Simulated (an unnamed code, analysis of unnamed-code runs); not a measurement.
## Migration in Li5SbO5 (C2/m): V_Li hop (2.6 Å), charge −1

Aim: the barrier of one jump in Li5SbO5 (C2/m) at charge −1: V_Li hop (2.6 Å). The model is a cell of 88 host atoms with 1 Li taken out; Li is the atom that moves.

Main program and level: unnamed code; plane-wave PAW DFT, PBEsol; nudged elastic band between two relaxed defect structures at fixed charge in a uniform background.

### Step 1. Starting point

The cell holds 87 atoms: 39 Li, 8 Sb and 40 O. Cell: a = 10.478 Å, b = 10.478 Å, c = 11.601 Å, α = 107.4°, β = 107.4°, γ = 45.2°. It derives from Li5SbO5 (space group C2/m). Nearest the centre at fractional (0.750, 0.500, 0.500): Li47 at 1.31 Å, O73 at 1.55 Å, O66 at 1.55 Å, Li60 at 2.36 Å, Li67 at 2.37 Å, O86 at 2.51 Å, O53 at 2.51 Å, O63 at 2.62 Å. The cell carries charge −1.

The cell's shortest repeat is 8.1 Å.

### Step 2. Relaxation of the start point, charge −1

A barrier is counted from a minimum, so both ends are relaxed first. Small random displacements break the symmetry of the ideal sites, so that the defect can distort if it gains by it. The charge of −1 is set by the electron count, and a uniform background keeps the cell neutral.

qm1.start/input.yaml

```yaml
crystal:
  lattice:
    - [9.67252122, -4.02857645, -0.00426987]
    - [9.67252122, 4.02857645, -0.00426987]
    - [-3.76185088, 0.0, 10.97365054]
  atoms:
    - { symbol: Li, position: [0.14416166, 0.14416166, 0.3285463] }
    - { symbol: Li, position: [0.0, 0.0, 0.25] }
    - { symbol: Li, position: [0.34427385, 0.34427385, 0.43001393] }
    - { symbol: Li, position: [0.15572615, 0.15572615, 0.06998607] }
    - { symbol: Li, position: [0.35583834, 0.35583834, 0.1714537] }
    - { symbol: Sb, position: [0.0, 0.0, 0.0] }
    - { symbol: O, position: [0.07251339, 0.07251339, 0.41288108] }
    - { symbol: O, position: [0.25, 0.25, 0.0] }
    - { symbol: O, position: [0.42104472, 0.42104472, 0.34073075] }
    - { symbol: O, position: [0.07895528, 0.07895528, 0.15926925] }
    - { symbol: O, position: [0.42748661, 0.42748661, 0.08711892] }
    - { symbol: Li, position: [0.14416166, 0.14416166, 0.8285463] }
    - { symbol: Li, position: [0.0, 0.0, 0.75] }
    - { symbol: Li, position: [0.34427385, 0.34427385, 0.93001393] }
    - { symbol: Li, position: [0.15572615, 0.15572615, 0.56998607] }
    - { symbol: Li, position: [0.35583834, 0.35583834, 0.6714537] }
    - { symbol: Sb, position: [0.0, 0.0, 0.5] }
    - { symbol: O, position: [0.07251339, 0.07251339, 0.91288108] }
    - { symbol: O, position: [0.25, 0.25, 0.5] }
    - { symbol: O, position: [0.42104472, 0.42104472, 0.84073075] }
    - { symbol: O, position: [0.07895528, 0.07895528, 0.65926925] }
    - { symbol: O, position: [0.42748661, 0.42748661, 0.58711892] }
    - { symbol: Li, position: [0.14416166, 0.64416166, 0.3285463] }
    - { symbol: Li, position: [0.0, 0.5, 0.25] }
    - { symbol: Li, position: [0.34427385, 0.84427385, 0.43001393] }
    - { symbol: Li, position: [0.15572615, 0.65572615, 0.06998607] }
    - { symbol: Li, position: [0.35583834, 0.85583834, 0.1714537] }
    - { symbol: Sb, position: [0.0, 0.5, 0.0] }
    - { symbol: O, position: [0.07251339, 0.57251339, 0.41288108] }
    - { symbol: O, position: [0.25, 0.75, 0.0] }
    - { symbol: O, position: [0.42104472, 0.92104472, 0.34073075] }
    - { symbol: O, position: [0.07895528, 0.57895528, 0.15926925] }
    - { symbol: O, position: [0.42748661, 0.92748661, 0.08711892] }
    - { symbol: Li, position: [0.14416166, 0.64416166, 0.8285463] }
    - { symbol: Li, position: [0.0, 0.5, 0.75] }
    - { symbol: Li, position: [0.34427385, 0.84427385, 0.93001393] }
    - { symbol: Li, position: [0.15572615, 0.65572615, 0.56998607] }
    - { symbol: Li, position: [0.35583834, 0.85583834, 0.6714537] }
    - { symbol: Sb, position: [0.0, 0.5, 0.5] }
    - { symbol: O, position: [0.07251339, 0.57251339, 0.91288108] }
    - { symbol: O, position: [0.25, 0.75, 0.5] }
    - { symbol: O, position: [0.42104472, 0.92104472, 0.84073075] }
    - { symbol: O, position: [0.07895528, 0.57895528, 0.65926925] }
    - { symbol: O, position: [0.42748661, 0.92748661, 0.58711892] }
    - { symbol: Li, position: [0.64416166, 0.14416166, 0.3285463] }
    - { symbol: Li, position: [0.5, 0.0, 0.25] }
    - { symbol: Li, position: [0.84427385, 0.34427385, 0.43001393] }
    - { symbol: Li, position: [0.65572615, 0.15572615, 0.06998607] }
    - { symbol: Li, position: [0.85583834, 0.35583834, 0.1714537] }
    - { symbol: Sb, position: [0.5, 0.0, 0.0] }
    - { symbol: O, position: [0.57251339, 0.07251339, 0.41288108] }
    - { symbol: O, position: [0.75, 0.25, 0.0] }
    - { symbol: O, position: [0.92104472, 0.42104472, 0.34073075] }
    - { symbol: O, position: [0.57895528, 0.07895528, 0.15926925] }
    - { symbol: O, position: [0.92748661, 0.42748661, 0.08711892] }
    - { symbol: Li, position: [0.64416166, 0.14416166, 0.8285463] }
    - { symbol: Li, position: [0.5, 0.0, 0.75] }
    - { symbol: Li, position: [0.84427385, 0.34427385, 0.93001393] }
    - { symbol: Li, position: [0.65572615, 0.15572615, 0.56998607] }
    - { symbol: Li, position: [0.85583834, 0.35583834, 0.6714537] }
    - { symbol: Sb, position: [0.5, 0.0, 0.5] }
    - { symbol: O, position: [0.57251339, 0.07251339, 0.91288108] }
    - { symbol: O, position: [0.75, 0.25, 0.5] }
    - { symbol: O, position: [0.92104472, 0.42104472, 0.84073075] }
    - { symbol: O, position: [0.57895528, 0.07895528, 0.65926925] }
    - { symbol: O, position: [0.92748661, 0.42748661, 0.58711892] }
    - { symbol: Li, position: [0.64416166, 0.64416166, 0.3285463] }
    - { symbol: Li, position: [0.5, 0.5, 0.25] }
    - { symbol: Li, position: [0.84427385, 0.84427385, 0.43001393] }
    - { symbol: Li, position: [0.65572615, 0.65572615, 0.06998607] }
    - { symbol: Li, position: [0.85583834, 0.85583834, 0.1714537] }
    - { symbol: Sb, position: [0.5, 0.5, 0.0] }
    - { symbol: O, position: [0.57251339, 0.57251339, 0.41288108] }
    - { symbol: O, position: [0.75, 0.75, 0.0] }
    - { symbol: O, position: [0.92104472, 0.92104472, 0.34073075] }
    - { symbol: O, position: [0.57895528, 0.57895528, 0.15926925] }
    - { symbol: O, position: [0.92748661, 0.92748661, 0.08711892] }
    - { symbol: Li, position: [0.64416166, 0.64416166, 0.8285463] }
    - { symbol: Li, position: [0.5, 0.5, 0.75] }
    - { symbol: Li, position: [0.84427385, 0.84427385, 0.93001393] }
    - { symbol: Li, position: [0.85583834, 0.85583834, 0.6714537] }
    - { symbol: Sb, position: [0.5, 0.5, 0.5] }
    - { symbol: O, position: [0.57251339, 0.57251339, 0.91288108] }
    - { symbol: O, position: [0.75, 0.75, 0.5] }
    - { symbol: O, position: [0.92104472, 0.92104472, 0.84073075] }
    - { symbol: O, position: [0.57895528, 0.57895528, 0.65926925] }
    - { symbol: O, position: [0.92748661, 0.92748661, 0.58711892] }
total_charge: -1
basis:
  ecutwfc: 420
  xc_grid: 2
hamiltonian:
  xc: pbesol
kpoints:
  mp_grid: { grid: [1, 1, 1], shift: [0.25, 0.25, 0.25] }
scf:
  occupations: { method: fixed }
  max_iter: 100
output:
  forces: true
relax:
  f_tol: 0.02
  max_steps: 70
  random_displacement: { amplitude: 0.03, seed: 3976 }
```

Command:

```bash
> dft run input.yaml --threads 32 --pin off --max-ram 84787MiB --backend cuda --events-out ev --progress --plain --runs-dir out --max-vram 78GiB
```

Output:

```text
[...]
Engine: dft, aarch64-unknown-linux-gnu
[...]
Pseudopotential: Li, paw, valence charge 3, recommended cutoff 420 eV (normal), Li.paw
Pseudopotential: Sb, paw, valence charge 15, recommended cutoff 420 eV (normal), Sb.paw
Pseudopotential: O, paw, valence charge 6, recommended cutoff 420 eV (normal), O.paw
Functional definition: PBEsol
[...]
Crystal: 87 atoms, lattice volume = 855.080 Å³
Basis set: ecut = 420 eV, 16739 PW (Γ), exchange–correlation on 144×144×160 points (8 copies of the dense FFT grid, shifted against one another)
Bands: 326, of which v1, the nominal top of the filled ones, is band 239 counted from 1 (238 counted from 0)
[...]
k-points: 1
[...]
SCF iter   3: F=—  HF=-81671.507705 eV  |F-HF|=—  |Δ(HF+E_count)|=   1.62e-2  Δρ=1.42e-3  dr2=1.84e-2  ethr=1.47e-5  ⟨swp⟩=2.0  Hψ=445  notcnv=0  defer=70
automatic band count: iteration 3 solves 311 bands in place of 326: the levels show a gap, and the empty bands left out lie too high to hold charge; the band table lists the bands solved (type scf.n_e [...]
[...]
SCF 1 converged in 8 iterations: F = -81671.505916 eV  dr2 = 3.08e-6
[...]
relax step   1: F+E_penalty+E_count = -81671.50591623 eV  Δ(F+E_penalty+E_count) = +0.000e0 eV  max|allowed force component| = 2.829e0 eV/Å  Δτ_max = 0.0000 Å  (8 SCF iters, dr2 threshold 1.00e-5 eV,  [...]
[...]
automatic band count: iteration 1 solves 311 bands in place of 326: the levels show a gap, and the empty bands left out lie too high to hold charge; the band table lists the bands solved (type scf.n_e [...]
[...]
SCF 7 converged in 4 iterations: F = -81672.724155 eV  dr2 = 1.69e-8
relax step   7: F+E_penalty+E_count = -81672.72415515 eV  Δ(F+E_penalty+E_count) = -5.720e-7 eV  max|allowed force component| = 9.514e-3 eV/Å  Δτ_max = 0.0000 Å  (4 SCF iters, accepted)
SCF converged after 4 iterations
[...]
```

It took 5.2 s on 1 × NVIDIA GB200 with 32 threads of Arm Neoverse V2, shared host; peak memory 1.3 GiB.

Relaxation path:

```tsv
step	energy less that of the first step (eV)	largest force component (eV/Å)
1	0.0000	2.8290
2	-0.9705	0.6692
3	-1.1779	0.0895
4	-1.1979	0.0577
5	-1.2119	0.0561
6	-1.2182	0.0096
7	-1.2182	0.0095
```

The atoms that moved most (Å, from the sites as typed, ahead of the random displacement, the mean shift of all atoms taken out):

```tsv
atom	dx	dy	dz	length
O19	0.085	-0.004	-0.230	0.245
O84	0.176	-0.002	0.097	0.201
O74	0.005	0.000	0.195	0.196
O41	-0.035	0.003	-0.190	0.193
O63	0.035	-0.004	0.187	0.191
O8	-0.004	0.003	-0.178	0.179
O30	0.007	0.003	0.176	0.176
O66	0.033	-0.171	0.023	0.175
```

Neighbours of Li47 at the end:

```tsv
atom	distance (Å)
O66	1.968
O73	1.991
O53	2.069
O7	2.102
O63	2.265
Li67	2.577
Li60	2.600
Li15	2.622
```

This step gave:

| Property | Result |
| --- | --- |
| free energy | -81672.7242 eV |
| r.m.s. move of the farther half of the atoms | 0.07013 Å |
| largest move from the ideal geometry of this structure, a common shift of the far atoms taken out | 0.2479 Å |

The relaxation gained 1.218 eV and ended with a largest force component of 0.0095 eV/Å.

### Step 3. Relaxation of the end point, charge −1

The end point is relaxed in the same cell and settings, so that the two energies compare. Atoms more than 3.2 Å from the middle of the hop start where the first relaxation left them, the nearer ones on or close to their ideal places, with small random displacements.

qm1.end/input.yaml

```yaml
crystal:
  lattice:
    - [9.67252122, -4.02857645, -0.00426987]
    - [9.67252122, 4.02857645, -0.00426987]
    - [-3.76185088, 0.0, 10.97365054]
  atoms:
    - { symbol: Li, position: [0.14646273, 0.14645834, 0.33411042] }
    - { symbol: Li, position: [-0.00545361, 0.00623337, 0.25159836] }
[... 12 atom lines left out ...]
    - { symbol: Li, position: [0.15572615, 0.15572615, 0.56998607] }
[... 23 atom lines left out ...]
    - { symbol: Sb, position: [0.0, 0.5, 0.5] }
[... 7 atom lines left out ...]
    - { symbol: Li, position: [0.65551, 0.65551, 0.570323] }
[... 5 atom lines left out ...]
    - { symbol: O, position: [0.92104472, 0.42104472, 0.34073075] }
[... 6 atom lines left out ...]
    - { symbol: Li, position: [0.85583834, 0.35583834, 0.6714537] }
[... 2 atom lines left out ...]
    - { symbol: O, position: [0.75, 0.25, 0.5] }
[... 2 atom lines left out ...]
    - { symbol: O, position: [0.92748661, 0.42748661, 0.58711892] }
    - { symbol: Li, position: [0.64416166, 0.64416166, 0.3285463] }
[... 5 atom lines left out ...]
    - { symbol: O, position: [0.57251339, 0.57251339, 0.41288108] }
[... 8 atom lines left out ...]
    - { symbol: Sb, position: [0.5, 0.5, 0.5] }
[... 1 atom line left out ...]
    - { symbol: O, position: [0.75, 0.75, 0.5] }
[... 1 atom line left out ...]
    - { symbol: O, position: [0.57895528, 0.57895528, 0.65926925] }
    - { symbol: O, position: [0.93214308, 0.92409706, 0.58755642] }
total_charge: -1
basis:
  ecutwfc: 420
  xc_grid: 2
hamiltonian:
  xc: pbesol
kpoints:
  mp_grid: { grid: [1, 1, 1], shift: [0.25, 0.25, 0.25] }
scf:
  occupations: { method: fixed }
  max_iter: 100
output:
  forces: true
relax:
  f_tol: 0.02
  max_steps: 70
  random_displacement: { amplitude: 0.01, seed: 3976 }
```

Output:

```text
[...]
Crystal: 87 atoms, lattice volume = 855.080 Å³
Basis set: ecut = 420 eV, 16739 PW (Γ), exchange–correlation on 144×144×160 points (8 copies of the dense FFT grid, shifted against one another)
Bands: 326, of which v1, the nominal top of the filled ones, is band 239 counted from 1 (238 counted from 0)
[...]
k-points: 1
[...]
SCF iter   3: F=—  HF=-81671.600681 eV  |F-HF|=—  |Δ(HF+E_count)|=   1.52e-2  Δρ=1.42e-3  dr2=1.74e-2  ethr=1.44e-5  ⟨swp⟩=2.0  Hψ=445  notcnv=0  defer=70
[...]
SCF 1 converged in 8 iterations: F = -81671.599153 eV  dr2 = 2.91e-6
[...]
relax step   1: F+E_penalty+E_count = -81671.59915297 eV  Δ(F+E_penalty+E_count) = +0.000e0 eV  max|allowed force component| = 1.857e0 eV/Å  Δτ_max = 0.0000 Å  (8 SCF iters, dr2 threshold 1.00e-5 eV,  [...]
[...]
SCF 6 converged in 7 iterations: F = -81672.718385 eV  dr2 = 3.99e-8
relax step   6: F+E_penalty+E_count = -81672.71838504 eV  Δ(F+E_penalty+E_count) = -2.221e-4 eV  max|allowed force component| = 1.633e-2 eV/Å  Δτ_max = 0.0308 Å  (7 SCF iters, accepted)
SCF converged after 7 iterations
[...]
```

Wall time 3.7 s (1 × NVIDIA GB200 with 32 threads); peak memory 1.3 GiB; 16 s of CPU time.

Step by step:

```tsv
step	energy less that of the first step (eV)	largest force component (eV/Å)
1	0.0000	1.8574
2	-0.9126	0.3832
3	-1.0706	0.2168
4	-1.1134	0.0618
5	-1.1190	0.0172
6	-1.1192	0.0163
```

The atoms that moved most (Å, from the sites as typed, ahead of the random displacement):

```tsv
atom	dx	dy	dz	length
O41	-0.048	-0.005	0.423	0.426
O63	-0.181	-0.006	-0.112	0.213
O7	-0.037	-0.208	-0.020	0.212
O21	0.022	0.195	-0.017	0.197
O53	0.138	0.077	-0.058	0.168
O73	-0.036	0.161	-0.020	0.166
O84	0.025	0.000	0.164	0.166
Li38	-0.121	0.080	-0.072	0.161
```

Neighbours of Li47 at the end:

```tsv
atom	distance (Å)
O73	1.991
O66	2.027
O86	2.070
O44	2.189
O84	2.196
Li60	2.572
Li25	2.645
Li67	2.656
```

Numbers from this step:

```yaml
free_energy: -81672.7184 eV
r_m_s_move_of_the_farther_half_of_the_atoms: 0.06407 Å
largest_move_from_the_ideal_geometry_of_this_structure_a_common_shift_of_the_far_atoms_taken_out: 0.2535 Å
```

The relaxation gained 1.119 eV and ended with a largest force component of 0.016 eV/Å. The end lies 0.006 eV above the start.

[end of part 1 of 2]

[Logs are printed without paths, hosts, clocks, repeated set-up lines and the standing remarks that a program may print on its own settings, such as how far it seeks lower states.]

[Hosts, paths, dates, database ids (printed as entryN), source tags and the programs' standing remarks are cut or masked in the printed files.]
